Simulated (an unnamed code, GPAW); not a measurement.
**The g tensor of CuH4Pb2Cl2O4 (Diaboleite), calculated**

What g values does CuH4Pb2Cl2O4 (Diaboleite) have, along which axes, and how far do they hang on the level of theory?

Main program and level: unnamed code; DFT, PBE+U, plane-wave PAW, PAW set soft_1, collinear spin, scalar-relativistic.

## Step 1: The structure

It takes space group P4mm (No. 99, tetragonal). The conventional cell has a = 5.880 Å, b = 5.880 Å, c = 5.500 Å, α = 90.00°, β = 90.00°, γ = 90.00°. Nearest to Pb lie 4 O at 2.46 Å and 4 H at 3.02 Å and 2 Cl at 3.22 Å. Nearest to Cu lie 4 O at 1.97 Å and 4 H at 2.47 Å and 2 Cl at 2.55 to 2.95 Å. Cl has 4 H at 2.39 Å nearest. Cl has 2 Cu at 2.55 to 2.95 Å and 4 H at 3.16 Å and 4 Pb at 3.22 Å nearest. Nearest to O lie 1 H at 0.98 Å and 1 Cu at 1.97 Å and 2 Pb at 2.46 Å. Nearest to H lie 1 O at 0.98 Å. Farther neighbours and most contacts between anions are not listed.

Structure file:

```cif
data_structure
_symmetry_space_group_name_H-M 'P 1'
_symmetry_Int_Tables_number 1
_cell_length_a 5.8800
_cell_length_b 5.8800
_cell_length_c 5.5000
_cell_angle_alpha 90.000
_cell_angle_beta 90.000
_cell_angle_gamma 90.000
_cell_volume 190.16
loop_
_atom_site_label
_atom_site_type_symbol
_atom_site_fract_x
_atom_site_fract_y
_atom_site_fract_z
_atom_site_occupancy
Pb1 Pb 0.00000 0.50000 0.72980 1
Pb2 Pb 0.50000 0.00000 0.72980 1
Cu3 Cu 0.00000 0.00000 0.02820 1
Cl4 Cl 0.50000 0.50000 0.42000 1
Cl5 Cl 0.00000 0.00000 0.49200 1
O6 O 0.23360 0.76640 0.96600 1
O7 O 0.76640 0.76640 0.96600 1
O8 O 0.76640 0.23360 0.96600 1
O9 O 0.23360 0.23360 0.96600 1
H10 H 0.29100 0.70900 0.12200 1
H11 H 0.70900 0.70900 0.12200 1
H12 H 0.70900 0.29100 0.12200 1
H13 H 0.29100 0.29100 0.12200 1
```

The structure is an entry of the Crystallography Open Database.

The primitive cell that is run holds one Cu ion, whose images are parallel to it.

## Step 2: Ground state and spin-orbit pass

One collinear run gives the spin density; a second pass then couples the two spin channels by spin-orbit coupling for several directions of the moment, which gives orbital moments and direction energies. U = 5 eV on Cu (orthogonalised atomic projectors) is meant to offset the tendency of semilocal functionals to spread the spin.

Contents of input.yaml:

```yaml
crystal:
  lattice:
    - [5.88, 0.0, 0.0]
    - [0.0, 5.88, 0.0]
    - [0.0, 0.0, 5.5]
  atoms:
    - { symbol: Pb, position: [0.0, 0.5, 0.7298] }
    - { symbol: Pb, position: [0.5, 0.0, 0.7298] }
    - { symbol: Cu, position: [0.0, 0.0, 0.0282], spin: 1.0 }
    - { symbol: Cl, position: [0.5, 0.5, 0.42] }
    - { symbol: Cl, position: [0.0, 0.0, 0.492] }
    - { symbol: O, position: [0.2336, 0.7664, 0.966] }
    - { symbol: O, position: [0.7664, 0.7664, 0.966] }
    - { symbol: O, position: [0.7664, 0.2336, 0.966] }
    - { symbol: O, position: [0.2336, 0.2336, 0.966] }
    - { symbol: H, position: [0.291, 0.709, 0.122] }
    - { symbol: H, position: [0.709, 0.709, 0.122] }
    - { symbol: H, position: [0.709, 0.291, 0.122] }
    - { symbol: H, position: [0.291, 0.291, 0.122] }
magnetization:
  spin_polarized: true
kpoints:
  mp_grid: { grid: [3, 3, 3] }
scf:
  lower_state_search: "off"
  occupations: { method: fermi_dirac, width: 0.01 }
hamiltonian:
  xc: pbe
  hubbard:
    sites: [{ species: Cu, l: d, u_eff: 5 }]
    projectors: ortho-atomic
  pseudopotentials: { kind: paw, paw: { folder: soft_1 } }
output:
  forces: true
  eigenstates:
    nscf_kmesh: { grid: [3, 3, 3] }
    top_band: c74
    magnetocrystalline_anisotropy:
      directions: [[1, 0, 0], [0, 1, 0], [0, 0, 1], [1, 1, 0], [1, 0, 1], [0, 1, 1]]
# [... lines on directions and stored grids left out ...]
```

Command:

```bash
$ dft run input.yaml --threads 4 --pin off --max-ram 9216MiB --backend cpu --events-out ev --progress --plain --runs-dir out
```

Numbers of over 12 decimals in the logs are rounded to 6 here.

The program printed:

```text
Engine: dft, aarch64-unknown-linux-gnu
Pseudopotentials: kind: paw
Pseudopotential: Pb, paw, valence charge 14, recommended cutoff 420 eV (normal), soft_1/Pb.paw
Pseudopotential: Cu, paw, valence charge 19, recommended cutoff 420 eV (normal), soft_1/Cu.paw
Pseudopotential: Cl, paw, valence charge 7, recommended cutoff 420 eV (normal), soft_1/Cl.paw
Pseudopotential: O, paw, valence charge 6, recommended cutoff 420 eV (normal), soft_1/O.paw
Pseudopotential: H, paw, valence charge 1, recommended cutoff 420 eV (normal), soft_1/H.paw
Functional definition: PBE
  parameter kappa = 0.804
  parameter beta = 0.066725
  exchange = pbe_x(kappa = kappa, mu = beta*pi^2/3)
  correlation = pbe_c(beta = beta)
Crystal: 13 atoms, lattice volume = 190.159 Å³
Basis set: ecut = 420 eV, 3695 PW (Γ), exchange–correlation on 80×80×80 points (8 copies of the dense FFT grid, shifted against one another)
Bands: 58, of which v1, the nominal top of the filled ones, is band 45 counted from 1 (44 counted from 0)
Symmetry: 8 space group operations
Space group: P4mm (ITA 99), of the structure as read, at distance tolerance 5.8e-5 Å
Magnetic group: BNS 99.163 (UNI 823), of the structure as read, at distance tolerance 5.8e-5 Å
k-points: 6 of 27 (time reversal used)
Non-local potential: Pb, projectors of the file, l = 0: 2, l = 1: 2, l = 2: 2, l = 3: 1
Non-local potential: Cu, projectors of the file, l = 0: 3, l = 1: 2, l = 2: 3, l = 3: 1
Non-local potential: Cl, projectors of the file, l = 0: 2, l = 1: 2, l = 2: 1
Non-local potential: O, projectors of the file, l = 0: 2, l = 1: 2, l = 2: 1
Non-local potential: H, projectors of the file, l = 0: 2, l = 1: 1
PAW form: soft (Blöchl's): semilocal exchange-correlation on the pseudo side does not see the compensation charge
PAW one-centre angular grid: Pb, 590 points (default); XC on 64 Gauss nodes
PAW one-centre angular grid: Cu, 590 points (default); XC on 64 Gauss nodes
PAW one-centre angular grid: Cl, 110 points (default); XC on 64 Gauss nodes
PAW one-centre angular grid: O, 110 points (default); XC on 64 Gauss nodes
PAW one-centre angular grid: H, 110 points (default); XC on 64 Gauss nodes
Initial density: superposition of atomic densities (chi_scale 0.1, normalization cell, long waves kept (reshape's long-wave potential 0.09 eV rms))
Starting moments: Σ|m| = 1 μB on 1 of 13 sites
Initial wavefunctions: pseudopotential atomic-orbital guess
Functional: x = pbe(κ = 0.804, μ = 0.219515), c = pbe(β = 0.066725)
SCF iter   1: F=—  HF=-34942.374981 eV  |F-HF|=—  |Δ(HF+E_count)|=         —  Δρ=9.29e-2 (↑3.35e-2 ↓9.29e-2)  dr2=2.87e1  dr2_m=2.39e0  M=0.017 μB ∫|m|=0.067 μB  β_m=0.30  ethr=3.10e-3  ⟨swp⟩=6.6  Hψ=2802  notcnv=0  defer=6
preconditioner: auto → Resta (q_TF=auto, 2.404 Å⁻¹)  ε∞=3.3  [insulator: Δε(μ)=0.041 eV  Ē_g=15.999 eV  σ=0.010 eV  W_gap=0.67  n_scr=40 (ndim 8)  ℏωp=24.2 eV  f_vac=0.038  D(μ)=12.91/eV (n_scr^D=138)  ε∞_Penn≈3.3]
spin=Collinear: Resta preconditioning applied to the charge; magnetization (m = ρ↑ − ρ↓) channel mixes plain (no charge-response kernel on spin).
SCF iter   2: F=—  HF=-34937.308566 eV  |F-HF|=—  |Δ(HF+E_count)|=    5.07e0  Δρ=2.52e-2 (↑2.18e-2 ↓2.52e-2)  dr2=2.28e0  dr2_m=3.73e-1  M=0.715 μB ∫|m|=0.750 μB  β_m=0.30  ethr=3.10e-3  ⟨swp⟩=3.2  Hψ=1670  notcnv=0  defer=72
SCF iter   3: F=—  HF=-34937.011213 eV  |F-HF|=—  |Δ(HF+E_count)|=   2.97e-1  Δρ=1.70e-2 (↑1.40e-2 ↓1.70e-2)  dr2=1.03e0  dr2_m=1.31e-1  M=0.837 μB ∫|m|=0.880 μB  β_m=0.30  ethr=2.56e-3  ⟨swp⟩=2.0  Hψ=1100  notcnv=0  defer=80
SCF iter   4: F=—  HF=-34937.218770 eV  |F-HF|=—  |Δ(HF+E_count)|=   2.08e-1  Δρ=1.27e-2 (↑7.73e-3 ↓1.27e-2)  dr2=2.57e-1  dr2_m=9.19e-2  M=1.000 μB ∫|m|=1.055 μB  β_m=1.00  ethr=1.15e-3  ⟨swp⟩=3.0  Hψ=1342  notcnv=0  defer=80
SCF iter   5: F=—  HF=-34937.354912 eV  |F-HF|=—  |Δ(HF+E_count)|=   1.36e-1  Δρ=7.93e-3 (↑5.22e-3 ↓7.93e-3)  dr2=1.93e-1  dr2_m=3.94e-3  M=1.000 μB ∫|m|=1.093 μB  β_m=1.00  ethr=2.88e-4  ⟨swp⟩=1.8  Hψ=820  notcnv=0  defer=84
SCF iter   6: F=—  HF=-34937.487314 eV  |F-HF|=—  |Δ(HF+E_count)|=   1.32e-1  Δρ=9.92e-3 (↑4.83e-3 ↓9.92e-3)  dr2=2.52e-1  dr2_m=1.23e-2  M=1.000 μB ∫|m|=1.095 μB  β_m=0.30  ethr=2.17e-4  ⟨swp⟩=2.2  Hψ=1254  notcnv=0  defer=86
SCF iter   7: F=—  HF=-34937.494935 eV  |F-HF|=—  |Δ(HF+E_count)|=   7.62e-3  Δρ=1.99e-3 (↑1.09e-3 ↓1.99e-3)  dr2=8.81e-3  dr2_m=2.88e-3  M=1.000 μB ∫|m|=1.103 μB  β_m=1.00  ethr=2.17e-4  ⟨swp⟩=2.0  Hψ=1066  notcnv=0  defer=86
SCF iter   8: F=—  HF=-34937.534387 eV  |F-HF|=—  |Δ(HF+E_count)|=   3.95e-2  Δρ=2.44e-3 (↑5.97e-4 ↓2.44e-3)  dr2=1.61e-2  dr2_m=1.82e-3  M=1.000 μB ∫|m|=1.105 μB  β_m=1.00  ethr=9.90e-6  ⟨swp⟩=2.5  Hψ=975  notcnv=0  defer=86
SCF iter   9: F=—  HF=-34937.558967 eV  |F-HF|=—  |Δ(HF+E_count)|=   2.46e-2  Δρ=1.09e-3 (↑6.07e-4 ↓1.09e-3)  dr2=5.00e-3  dr2_m=1.30e-4  M=1.000 μB ∫|m|=1.103 μB  β_m=1.00  ethr=9.90e-6  ⟨swp⟩=2.6  Hψ=963  notcnv=0  defer=86
SCF iter  10: F=—  HF=-34937.574209 eV  |F-HF|=—  |Δ(HF+E_count)|=   1.52e-2  Δρ=2.84e-4 (↑2.84e-4 ↓2.53e-4)  dr2=1.98e-4  dr2_m=1.86e-5  M=1.000 μB ∫|m|=1.102 μB  β_m=0.30  ethr=5.62e-6  ⟨swp⟩=2.0  Hψ=1213  notcnv=0  defer=86
Mixer restart at iter 10: flushing history
spin-set hold released at iteration 10 (site moments contracting): the magnetisation degrees of freedom join the quasi-Newton model from the next iteration; the mixer history was flushed
SCF iter  11: F=—  HF=-34937.583762 eV  |F-HF|=—  |Δ(HF+E_count)|=   9.55e-3  Δρ=8.81e-4 (↑2.85e-4 ↓8.81e-4)  dr2=1.10e-3  dr2_m=4.56e-4  M=1.000 μB ∫|m|=1.103 μB  β_m=0.65  ethr=2.23e-7  ⟨swp⟩=2.1  Hψ=1198  notcnv=0  defer=86
SCF iter  12: F=—  HF=-34937.596895 eV  |F-HF|=—  |Δ(HF+E_count)|=   1.31e-2  Δρ=7.02e-4 (↑6.92e-4 ↓7.02e-4)  dr2=5.56e-4  dr2_m=6.63e-4  M=1.000 μB ∫|m|=1.103 μB  β_m=0.82  ethr=2.23e-7  ⟨swp⟩=3.0  Hψ=1469  notcnv=0  defer=86
SCF iter  13: F=—  HF=-34937.601163 eV  |F-HF|=—  |Δ(HF+E_count)|=   4.27e-3  Δρ=2.08e-3 (↑6.61e-4 ↓2.08e-3)  dr2=9.53e-3  dr2_m=9.40e-4  M=1.000 μB ∫|m|=1.103 μB  β_m=0.66  ethr=2.23e-7  ⟨swp⟩=3.0  Hψ=1466  notcnv=0  defer=86  recentre
SCF iter  14: F=—  HF=-34937.598947 eV  |F-HF|=—  |Δ(HF+E_count)|=   2.22e-3  Δρ=1.34e-4 (↑1.34e-4 ↓1.11e-4)  dr2=4.03e-5  dr2_m=7.09e-6  M=1.000 μB ∫|m|=1.101 μB  β_m=0.71  ethr=2.23e-7  ⟨swp⟩=3.0  Hψ=1479  notcnv=0  defer=86
SCF iter  15: F=—  HF=-34937.598957 eV  |F-HF|=—  |Δ(HF+E_count)|=   9.68e-6  Δρ=6.38e-5 (↑6.38e-5 ↓3.49e-5)  dr2=1.23e-5  dr2_m=4.33e-7  M=1.000 μB ∫|m|=1.100 μB  β_m=0.77  ethr=4.53e-8  ⟨swp⟩=2.0  Hψ=1289  notcnv=0  defer=86
SCF iter  16: F=—  HF=-34937.598956 eV  |F-HF|=—  |Δ(HF+E_count)|=   2.01e-7  Δρ=2.51e-5 (↑1.25e-5 ↓2.51e-5)  dr2=1.36e-6  dr2_m=1.12e-7  M=1.000 μB ∫|m|=1.100 μB  β_m=0.89  ethr=1.38e-8  ⟨swp⟩=2.0  Hψ=1096  notcnv=0  defer=86
iter 17 did not close the SCF: its close was put off for a magnetic moment that had not settled (scf_convergence_deferred on its scf_iter line)
SCF iter  17: F=-34937.598957 eV  HF=-34937.598957 eV  |F-HF|=2.21e-8  |Δ(HF+E_count)|=   1.56e-7  Δρ=4.46e-6 (↑2.31e-6 ↓4.46e-6)  dr2=6.07e-8  dr2_m=6.81e-9  M=1.000 μB ∫|m|=1.100 μB  β_m=0.93  ethr=1.12e-10  ⟨swp⟩=18.4  Hψ=6095  notcnv=0
SCF iter  18: F=-34937.598957 eV  HF=-34937.598957 eV  |F-HF|=3.49e-10  |Δ(HF+E_count)|=   7.12e-9  Δρ=1.18e-6 (↑6.52e-7 ↓1.18e-6)  dr2=5.16e-9  dr2_m=7.34e-10  M=1.000 μB ∫|m|=1.100 μB  ethr=6.82e-11  ⟨swp⟩=7.2  Hψ=4143  notcnv=0
SCF 1 converged in 18 iterations: F = -34937.598957 eV  dr2 = 5.16e-9
  greatest PAW one-centre occupation: 1.000 electrons in one spin orbital (limit 2), on the Cu atom at site 2 (counted from 0), in its partial waves of l = 0
NSCF: frozen V_eff on 6 k-points
Magnetocrystalline anisotropy: 0 of 6 k-points coupled
Magnetocrystalline anisotropy: 6 of 6 k-points coupled
SCF converged after 18 iterations
Magnetization: 1.0000 μB (45.0000 up, 44.0000 down)
Absolute magnetization: 1.0859 μB (∫|ρ↑−ρ↓|, with the PAW one-centre terms)
Spin contamination: 0.0010 ħ² per cell (⟨S²⟩ above its minimum at these occupations)
Per-site moments (μB) at R_I (Å): [(0.000296608, 1.012774), (0.000296608, 1.012774), (0.653305, 0.813620), (0.00758169, 0.985418), (-0.0026354, 1.05224625), (0.034960, 0.405005), (0.034960, 0.405005), (0.034960, 0.405005), (0.034960, 0.405005), (-0.000177258, 0.405005), (-0.000177258, 0.405005), (-0.000177258, 0.405005), (-0.000177258, 0.405005)]
Free energy (F): -34937.598957 eV
Harris-Foulkes:  -34937.598957 eV  (|F-HF|=3.49e-10)
Internal energy: -34937.598957 eV  (E = F + TS)
E sigma→0 (E₀):  -34937.598957 eV
Fermi energy:    5.517603 eV
[...]
--- Forces (eV/Å), atoms counted from 1 ---
  atom   1  Pb     0.00000000     0.00000000    -0.15580645
  atom   2  Pb     0.00000000     0.00000000    -0.15580645
  atom   3  Cu    -0.00000000     0.00000000    -0.06072663
  atom   4  Cl     0.00000000     0.00000000    -0.08311430
  atom   5  Cl     0.00000000     0.00000000    -0.13453530
  atom   6  O      0.14130422    -0.14130422     0.25678690
  atom   7  O     -0.14130422    -0.14130422     0.25678690
  atom   8  O     -0.14130422     0.14130422     0.25678690
  atom   9  O      0.14130422     0.14130422     0.25678690
  atom  10  H      0.11958525    -0.11958525    -0.10928068
  atom  11  H     -0.11958525    -0.11958525    -0.10928068
  atom  12  H     -0.11958525     0.11958525    -0.10928068
  atom  13  H      0.11958525     0.11958525    -0.10928068
  max |Σ_I F_I| component: 3.57e-5 eV/Å
--- Band table (eV; the first three rows and the last of 12) ---
[...]
Occupation matrices written to <dir>
```

Wall time 1.7 min (4 threads of Arm Neoverse N1, shared host); peak memory 0.92 GiB; 6.7 min of CPU time.

The cell carries 1.00 μB, S = 1/2 on each ion. Cu (atom 3) has 4 O + 2 Cl at 1.97 to 2.95 Å round it and 0.65 μB in its sphere.

Energies and orbital moments by direction:

| direction | energy (meV) | orbital moment (μB) | on atom 3 (μB) |
| --- | --- | --- | --- |
| [1 0 0] | 0.0000 | 0.0328 | 0.0361 |
| [0 1 0] | 0.0000 | 0.0328 | 0.0361 |
| [0 0 1] | 0.8270 | 0.1085 | 0.1237 |
| [1 1 0] | 0.0000 | 0.0328 | 0.0361 |
| [1 0 1] | 0.4127 | 0.0706 | 0.0798 |
| [0 1 1] | 0.4127 | 0.0706 | 0.0798 |

With g(n) = 2.0023 + L(n)/S, L and S summed over the cell's ions (S = 1/2), fitted to a symmetric tensor and averaged over the point group, the principal values are:

| g | axis x | axis y | axis z |
| --- | --- | --- | --- |
| 2.0679 | 1.00 | 0.00 | 0.00 |
| 2.0679 | 0.00 | 1.00 | 0.00 |
| 2.2193 | 0.00 | 0.00 | 1.00 |

For S = 1/2 there is no zero-field splitting, so the direction energies aren't used.

The cell carries a net spin moment of 1.00 μB and an absolute one of 1.09 μB.

[end of part 1 of 2]

[Logs are printed without paths, hosts, clocks, repeated set-up lines and the standing remarks that a program may print on its own settings, such as how far it seeks lower states.]

[Hosts, paths, dates, database ids (printed as entryN), source tags and the programs' standing remarks are cut or masked in the printed files.]
